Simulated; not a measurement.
**A scaling study of G0W0 on Li2HfN2 (P-3m1)**

How does the cost of G0W0 grow with the cell? The test case is Li2HfN2 (P-3m1).

Method: G0W0 on LDA, plane waves, PAW.

Most raw output is cut from this account.

**1. Set-up**

Symmetry: P-3m1, No. 164, trigonal system. Conventional cell: a = 3.237 Å, b = 3.237 Å, c = 5.424 Å, α = 90.00°, β = 90.00°, γ = 120.00°. Nearest to Li lie 4 N at 2.07 to 2.15 Å and 3 Li at 2.26 Å. Hf has 6 N at 2.22 Å nearest. Nearest to N lie 4 Li at 2.07 to 2.15 Å and 3 Hf at 2.22 Å. Farther neighbours and most contacts between anions are not listed.

The cell and positions are those that the Materials Project relaxed with its own functionals (PBE, PBE+U or r2SCAN), kept fixed. Spin-orbit coupling is left out unless a step names it. The default PAW set here is soft_2. Its files were made with PBE.

**2. 5 atoms (1×1×1 cells), 6×6×2 mesh**

G0W0 replaces the xc potential by the self-energy, built once from these orbitals. Only a window of levels is corrected, while the sums run over the empty bands that the input names.

Input file input.yaml:

```yaml
crystal:
  lattice:
    - [3.2371209533, 0.0, 0.0]
    - [-1.6185604767, 2.8034289807, 0.0]
    - [0.0, 0.0, 5.42359518]
  atoms:
    - { symbol: Li, position: [0.66666667, 0.33333333, 0.38278857] }
    - { symbol: Li, position: [0.33333333, 0.66666667, 0.61721143] }
    - { symbol: Hf, position: [0.0, 0.0, 0.0] }
    - { symbol: "N", position: [0.66666667, 0.33333333, 0.77938486] }
    - { symbol: "N", position: [0.33333333, 0.66666667, 0.22061514] }
kpoints:
  mp_grid: { grid: [6, 6, 2] }
hamiltonian:
  xc: lda
scf:
  occupations: { method: fixed }
gw:
  n_empty_bands: 51
  ecut_chi: 60.0
  qp_bands: [v1, c1]
  qp_kpoints: band_edges
  screening: { model: contour_deformation }
```

Command:

```sh
$ dft run input.yaml --threads 16 --pin off --max-ram 36864MiB --backend cpu --events-out ev --progress --plain --runs-dir out
```

It took 3 s on 16 threads of Arm Neoverse V2, shared host; peak memory 0.46 GiB.

Numbers from this step:

* bands summed: 72
* RPA ε∞ on this mesh (eigenvalues): 5.107, 9.072, 9.072
* plane waves in the screening matrix: 43
* q-points in the mesh: 72
* G0W0 gap on the mesh: 2.611 eV
* k of the valence top: 0, 0, 0
* k of the conduction bottom: 0, -0.5, -0.5
* starting gap on the mesh: 1.757 eV
* Z at the valence top: 0.7604
* Z at the conduction bottom: 0.7928
* least direct G0W0 gap on the computed points: 3.552 eV

The gap on the mesh goes from 1.76 eV to 2.61 eV, a correction of +0.85 eV. Between the two edge states, bare exchange in place of the xc potential would open the gap by 7.92 eV, and correlation takes back 7.06 eV.

**3. No symmetry, 6×6×2 mesh**

input.yaml, as its differences from that of step 2:

```diff
@@ -11,2 +11,3 @@
     - { symbol: "N", position: [0.33333333, 0.66666667, 0.22061514] }
+  symmetry: { detect: false }
 kpoints:
```

Elapsed: 14 s, on 16 threads; peak memory 0.71 GiB; 2.4 min of CPU time.

This step gave:

- bands summed: 72
- RPA ε∞ on this mesh (eigenvalues): 5.107, 9.072, 9.072
- plane waves in the screening matrix: 43
- G0W0 gap on the mesh: 2.611 eV
- k of the valence top: 0, 0, 0
- k of the conduction bottom: -0.5, -0.5, -0.5
- starting gap on the mesh: 1.757 eV
- least direct G0W0 gap on the computed points: 3.552 eV

Against the run with 6×6×2 mesh, 51 empty bands, screening to 60 eV, the gap moves by +0.000 eV.

**4. 1 thread, 6×6×2 mesh**

input.yaml, as its differences from that of step 3:

```diff
@@ -11,3 +11,2 @@
     - { symbol: "N", position: [0.33333333, 0.66666667, 0.22061514] }
-  symmetry: { detect: false }
 kpoints:
```

Command:

```sh
$ dft run input.yaml --threads 1 --pin off --max-ram 36864MiB --backend cpu --events-out ev --progress --plain --runs-dir out
```

It took 18 s on 1 thread; peak memory 0.31 GiB.

This step gave:

```yaml
bands_summed: 72
rpa_eps_infinity_on_this_mesh_eigenvalues: 5.107, 9.072, 9.072
plane_waves_in_the_screening_matrix: 43
g0w0_gap_on_the_mesh: 2.611 eV
k_of_the_valence_top: 0, 0, 0
k_of_the_conduction_bottom: 0, -0.5, -0.5
starting_gap_on_the_mesh: 1.757 eV
least_direct_g0w0_gap_on_the_computed_points: 3.552 eV
```

Against the run with 6×6×2 mesh, 51 empty bands, screening to 60 eV, the gap moves by +0.000 eV.

**5. 2 threads, 6×6×2 mesh**

input.yaml is that of step 4.

Command:

```sh
$ dft run input.yaml --threads 2 --pin off --max-ram 36864MiB --backend cpu --events-out ev --progress --plain --runs-dir out
```

Run time: 9.6 s. Hardware: 2 threads; peak memory 0.31 GiB.

(Unchanged from step 4.)

Against the run with 6×6×2 mesh, 51 empty bands, screening to 60 eV, the gap moves by +0.000 eV.

**6. 4 threads, 6×6×2 mesh**

input.yaml is that of step 5.

Command:

```sh
$ dft run input.yaml --threads 4 --pin off --max-ram 36864MiB --backend cpu --events-out ev --progress --plain --runs-dir out
```

Elapsed: 5.9 s, on 4 threads; peak memory 0.33 GiB; 19 s of CPU time.

This step gave:

* bands summed: 72
* RPA ε∞ on this mesh (eigenvalues): 5.107, 9.072, 9.072
* plane waves in the screening matrix: 43
* G0W0 gap on the mesh: 2.611 eV
* k of the valence top: 0, 0, 0
* k of the conduction bottom: 0, -0.5, -0.5
* starting gap on the mesh: 1.757 eV
* least direct G0W0 gap on the computed points: 3.552 eV

Against the run with 6×6×2 mesh, 51 empty bands, screening to 60 eV, the gap moves by +0.000 eV.

**7. 8 threads, 6×6×2 mesh**

input.yaml is that of step 6.

Command:

```sh
$ dft run input.yaml --threads 8 --pin off --max-ram 36864MiB --backend cpu --events-out ev --progress --plain --runs-dir out
```

Elapsed: 3.9 s, on 8 threads; peak memory 0.38 GiB.

(Unchanged from step 4.)

Against the run with 6×6×2 mesh, 51 empty bands, screening to 60 eV, the gap moves by +0.000 eV.

**8. 10 atoms (2×1×1 cells), 3×6×2 mesh**

Input file input.yaml:

```yaml
crystal:
  lattice:
    - [6.4742419066, 0.0, 0.0]
    - [-1.6185604767, 2.8034289807, 0.0]
    - [0.0, 0.0, 5.42359518]
  atoms:
    - { symbol: Li, position: [0.333333335, 0.33333333, 0.38278857] }
    - { symbol: Li, position: [0.166666665, 0.66666667, 0.61721143] }
    - { symbol: Hf, position: [0.0, 0.0, 0.0] }
    - { symbol: "N", position: [0.333333335, 0.33333333, 0.77938486] }
    - { symbol: "N", position: [0.166666665, 0.66666667, 0.22061514] }
    - { symbol: Li, position: [0.833333335, 0.33333333, 0.38278857] }
    - { symbol: Li, position: [0.666666665, 0.66666667, 0.61721143] }
    - { symbol: Hf, position: [0.5, 0.0, 0.0] }
    - { symbol: "N", position: [0.833333335, 0.33333333, 0.77938486] }
    - { symbol: "N", position: [0.666666665, 0.66666667, 0.22061514] }
kpoints:
  mp_grid: { grid: [3, 6, 2] }
hamiltonian:
  xc: lda
scf:
  occupations: { method: fixed }
gw:
  n_empty_bands: 102
  ecut_chi: 60.0
  qp_bands: [v1, c1]
  qp_kpoints: band_edges
  screening: { model: contour_deformation }
```

Command:

```sh
$ dft run input.yaml --threads 16 --pin off --max-ram 36864MiB --backend cpu --events-out ev --progress --plain --runs-dir out
```

It took 13 s on 16 threads; peak memory 1.2 GiB; 2.3 min of CPU time.

This step gave:

- bands summed: 144
- RPA ε∞ on this mesh (eigenvalues): 5.107, 9.071, 9.071
- plane waves in the screening matrix: 93
- G0W0 gap on the mesh: 2.611 eV
- k of the valence top: 0, 0, 0
- k of the conduction bottom: 0, -0.5, -0.5
- starting gap on the mesh: 1.757 eV
- least direct G0W0 gap on the computed points: 2.819 eV

The gap on the mesh goes from 1.76 eV to 2.61 eV, a correction of +0.85 eV. Between the two edge states, bare exchange in place of the xc potential would open the gap by 7.92 eV, and correlation takes back 7.06 eV.

**9. 20 atoms (2×2×1 cells), 3×3×2 mesh**

Input file input.yaml:

```yaml
crystal:
  lattice:
    - [6.4742419066, 0.0, 0.0]
    - [-3.2371209534, 5.6068579614, 0.0]
    - [0.0, 0.0, 5.42359518]
  atoms:
    - { symbol: Li, position: [0.333333335, 0.166666665, 0.38278857] }
    - { symbol: Li, position: [0.166666665, 0.333333335, 0.61721143] }
    - { symbol: Hf, position: [0.0, 0.0, 0.0] }
    - { symbol: "N", position: [0.333333335, 0.166666665, 0.77938486] }
    - { symbol: "N", position: [0.166666665, 0.333333335, 0.22061514] }
    - { symbol: Li, position: [0.333333335, 0.666666665, 0.38278857] }
    - { symbol: Li, position: [0.166666665, 0.833333335, 0.61721143] }
    - { symbol: Hf, position: [0.0, 0.5, 0.0] }
    - { symbol: "N", position: [0.333333335, 0.666666665, 0.77938486] }
    - { symbol: "N", position: [0.166666665, 0.833333335, 0.22061514] }
    - { symbol: Li, position: [0.833333335, 0.166666665, 0.38278857] }
    - { symbol: Li, position: [0.666666665, 0.333333335, 0.61721143] }
    - { symbol: Hf, position: [0.5, 0.0, 0.0] }
    - { symbol: "N", position: [0.833333335, 0.166666665, 0.77938486] }
    - { symbol: "N", position: [0.666666665, 0.333333335, 0.22061514] }
    - { symbol: Li, position: [0.833333335, 0.666666665, 0.38278857] }
    - { symbol: Li, position: [0.666666665, 0.833333335, 0.61721143] }
    - { symbol: Hf, position: [0.5, 0.5, 0.0] }
    - { symbol: "N", position: [0.833333335, 0.666666665, 0.77938486] }
    - { symbol: "N", position: [0.666666665, 0.833333335, 0.22061514] }
kpoints:
  mp_grid: { grid: [3, 3, 2] }
hamiltonian:
  xc: lda
scf:
  occupations: { method: fixed }
gw:
  n_empty_bands: 204
  ecut_chi: 60.0
  qp_bands: [v1, c1]
  qp_kpoints: band_edges
  screening: { model: contour_deformation }
```

Wall time 14 s (16 threads); peak memory 1.8 GiB.

Numbers from this step:

```
bands summed                                 : 288
RPA ε∞ on this mesh (eigenvalues)            : 5.107, 9.071, 9.071
plane waves in the screening matrix          : 193
G0W0 gap on the mesh                         : 2.611 eV
k of the valence top                         : 0, 0, 0
k of the conduction bottom                   : 0, 0, -0.5
starting gap on the mesh                     : 1.757 eV
least direct G0W0 gap on the computed points : 2.819 eV
```

The gap on the mesh goes from 1.76 eV to 2.61 eV, a correction of +0.85 eV. Between the two edge states, bare exchange in place of the xc potential would open the gap by 7.92 eV, and correlation takes back 7.06 eV.

**10. 40 atoms (2×2×2 cells), 3×3×1 mesh**

Input file input.yaml:

```yaml
crystal:
  lattice:
    - [6.4742419066, 0.0, 0.0]
    - [-3.2371209534, 5.6068579614, 0.0]
    - [0.0, 0.0, 10.84719036]
  atoms:
    - { symbol: Li, position: [0.333333335, 0.166666665, 0.191394285] }
    - { symbol: Li, position: [0.166666665, 0.333333335, 0.308605715] }
    - { symbol: Hf, position: [0.0, 0.0, 0.0] }
    - { symbol: "N", position: [0.333333335, 0.166666665, 0.38969243] }
    - { symbol: "N", position: [0.166666665, 0.333333335, 0.11030757] }
    - { symbol: Li, position: [0.333333335, 0.166666665, 0.691394285] }
    - { symbol: Li, position: [0.166666665, 0.333333335, 0.808605715] }
    - { symbol: Hf, position: [0.0, 0.0, 0.5] }
    - { symbol: "N", position: [0.333333335, 0.166666665, 0.88969243] }
    - { symbol: "N", position: [0.166666665, 0.333333335, 0.61030757] }
    - { symbol: Li, position: [0.333333335, 0.666666665, 0.191394285] }
    - { symbol: Li, position: [0.166666665, 0.833333335, 0.308605715] }
    - { symbol: Hf, position: [0.0, 0.5, 0.0] }
    - { symbol: "N", position: [0.333333335, 0.666666665, 0.38969243] }
    - { symbol: "N", position: [0.166666665, 0.833333335, 0.11030757] }
    - { symbol: Li, position: [0.333333335, 0.666666665, 0.691394285] }
    - { symbol: Li, position: [0.166666665, 0.833333335, 0.808605715] }
    - { symbol: Hf, position: [0.0, 0.5, 0.5] }
    - { symbol: "N", position: [0.333333335, 0.666666665, 0.88969243] }
    - { symbol: "N", position: [0.166666665, 0.833333335, 0.61030757] }
    - { symbol: Li, position: [0.833333335, 0.166666665, 0.191394285] }
    - { symbol: Li, position: [0.666666665, 0.333333335, 0.308605715] }
    - { symbol: Hf, position: [0.5, 0.0, 0.0] }
    - { symbol: "N", position: [0.833333335, 0.166666665, 0.38969243] }
    - { symbol: "N", position: [0.666666665, 0.333333335, 0.11030757] }
    - { symbol: Li, position: [0.833333335, 0.166666665, 0.691394285] }
    - { symbol: Li, position: [0.666666665, 0.333333335, 0.808605715] }
    - { symbol: Hf, position: [0.5, 0.0, 0.5] }
    - { symbol: "N", position: [0.833333335, 0.166666665, 0.88969243] }
    - { symbol: "N", position: [0.666666665, 0.333333335, 0.61030757] }
    - { symbol: Li, position: [0.833333335, 0.666666665, 0.191394285] }
    - { symbol: Li, position: [0.666666665, 0.833333335, 0.308605715] }
    - { symbol: Hf, position: [0.5, 0.5, 0.0] }
    - { symbol: "N", position: [0.833333335, 0.666666665, 0.38969243] }
    - { symbol: "N", position: [0.666666665, 0.833333335, 0.11030757] }
    - { symbol: Li, position: [0.833333335, 0.666666665, 0.691394285] }
    - { symbol: Li, position: [0.666666665, 0.833333335, 0.808605715] }
    - { symbol: Hf, position: [0.5, 0.5, 0.5] }
    - { symbol: "N", position: [0.833333335, 0.666666665, 0.88969243] }
    - { symbol: "N", position: [0.666666665, 0.833333335, 0.61030757] }
kpoints:
  mp_grid: { grid: [3, 3, 1] }
hamiltonian:
  xc: lda
scf:
  occupations: { method: fixed }
gw:
  n_empty_bands: 408
  ecut_chi: 60.0
  qp_bands: [v1, c1]
  qp_kpoints: band_edges
  screening: { model: contour_deformation }
```

Wall time 39 s (16 threads); peak memory 3.6 GiB; 8.4 min of CPU time.

This step gave:

| Item | Value |
| --- | --- |
| bands summed | 576 |
| RPA ε∞ on this mesh (eigenvalues) | 5.107, 9.071, 9.071 |
| plane waves in the screening matrix | 391 |
| G0W0 gap on the mesh | 2.611 eV |
| k of the valence top | 0, 0, 0 |
| k of the conduction bottom | 0, 0, 0 |
| starting gap on the mesh | 1.757 eV |
| least direct G0W0 gap on the computed points | 2.611 eV |

The gap on the mesh goes from 1.76 eV to 2.61 eV, a correction of +0.85 eV. Between the two edge states, bare exchange in place of the xc potential would open the gap by 7.92 eV, and correlation takes back 7.06 eV.

**11. The runs together**

A supercell on the folded mesh samples the same points as the primitive cell, so the gap should stay. Times are wall times on shared hardware, named with each run.

| run | mesh | irreducible k | bands | screening plane waves | threads | gap (eV) | time | CPU time | host memory (GiB) |
| --- | --- | --- | --- | --- | --- | --- | --- | --- | --- |
| 5 atoms (1×1×1 cells) | 6×6×2 | 14 | 72 | 43 | 16 | 2.611 | 3 s | 28 s | 0.46 |
| no symmetry | 6×6×2 | 40 | 72 | 43 | 16 | 2.611 | 14 s | 2.4 min | 0.71 |
| 1 thread | 6×6×2 | 14 | 72 | 43 | 1 | 2.611 | 18 s | 18 s | 0.31 |
| 2 threads | 6×6×2 | 14 | 72 | 43 | 2 | 2.611 | 9.6 s | 18 s | 0.31 |
| 4 threads | 6×6×2 | 14 | 72 | 43 | 4 | 2.611 | 5.9 s | 19 s | 0.33 |
| 8 threads | 6×6×2 | 14 | 72 | 43 | 8 | 2.611 | 3.9 s | 22 s | 0.38 |
| 10 atoms (2×1×1 cells) | 3×6×2 | 16 | 144 | 93 | 16 | 2.611 | 13 s | 2.3 min | 1.2 |
| 20 atoms (2×2×1 cells) | 3×3×2 | 6 | 288 | 193 | 16 | 2.611 | 14 s | 3.1 min | 1.8 |
| 40 atoms (2×2×2 cells) | 3×3×1 | 3 | 576 | 391 | 16 | 2.611 | 39 s | 8.4 min | 3.6 |

**12. Results**

```
5 atoms (1×1×1 cells)  : 3 s, gap 2.61 eV
no symmetry            : 14 s, gap 2.61 eV
1 thread               : 18 s, gap 2.61 eV
2 threads              : 9.6 s, gap 2.61 eV
4 threads              : 5.9 s, gap 2.61 eV
8 threads              : 3.9 s, gap 2.61 eV
10 atoms (2×1×1 cells) : 13 s, gap 2.61 eV
20 atoms (2×2×1 cells) : 14 s, gap 2.61 eV
40 atoms (2×2×2 cells) : 39 s, gap 2.61 eV
```

What this shows: From 5 to 40 atoms the gap stays within 0.001 eV, while the time grows 13-fold. Over the last step it grows as about the power 1.4 of the size; fewer k points offset part of the fourth-power cost of the screening. Without symmetry the mesh holds 40 points in place of 14, the run takes 4.7 times as long and the gap changes by +0.000 eV. Going from 1 to 16 threads speeds the run 5.8-fold, an efficiency of about 36 %. The host was shared, so single times are good to a factor of about two.

[Paths, hosts, dates, memory and timing lines, banners, echoed tables and standing remarks are left out of the program output.]

[Logs are printed without paths, hosts, clocks, repeated set-up lines and the standing remarks that a program may print on its own settings, such as how far it seeks lower states.]

[Runs of the session that timed out or met a known fault of the program may be left out.]

[Cells called generated may have been cut or substituted from an entry of the Crystallography Open Database or the Materials Project.]

[Hosts, paths, dates, database ids (printed as entryN), source tags and the programs' standing remarks are cut or masked in the printed files.]
